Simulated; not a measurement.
Entries from a set of simulations; values are calculated unless marked as measured.

```
Bi2Se3 (Paraguanajuatite, R-3m): phonons and vibrational spectra
1.0
     2.06561    1.19258    9.52325
    -2.06561    1.19258    9.52325
     0.00000   -2.38516    9.52325
Bi Se
2 3
Direct
  0.40033 0.40033 0.40033
  0.59967 0.59967 0.59967
  0.00000 0.00000 0.00000
  0.21149 0.21149 0.21149
  0.78851 0.78851 0.78851
# method: DFT PBEsol, scalar-relativistic, plane waves, PAW; PAW set soft_1
# program: unnamed code
# settings of one run: cutoff 420 eV, 9×9×9 k-mesh, Gaussian occupations, smearing width 0.01 eV, PAW set soft 1
# cost: 3 runs, 5 min in all on 4 threads of Intel Xeon 6975P-C (Granite Rapids), shared host (the runs of this entry)
# notes: Spin-orbit coupling is left out, which can matter for the heavy elements here. The PAW files were made for PBE and serve the other functionals too. These are harmonic frequencies at zero temperature: anharmonic shifts, linewidths and thermal expansion are left out.
# space group after relaxation (within 0.01 Å): R-3m
# volume per atom: 28.2 Å³
# gap on the k-mesh: 0.118 eV
# highest optical mode at the zone centre (no LO-TO term): 176 cm⁻¹
# lowest optical zone-centre mode: 41.8 cm⁻¹
# imaginary modes at Γ (the only wavevector solved): none
```

[Logs are printed without paths, hosts, clocks, repeated set-up lines and the standing remarks that a program may print on its own settings, such as how far it seeks lower states.]

[Hosts, paths, dates, database ids (printed as entryN), source tags and the programs' standing remarks are cut or masked in the printed files.]
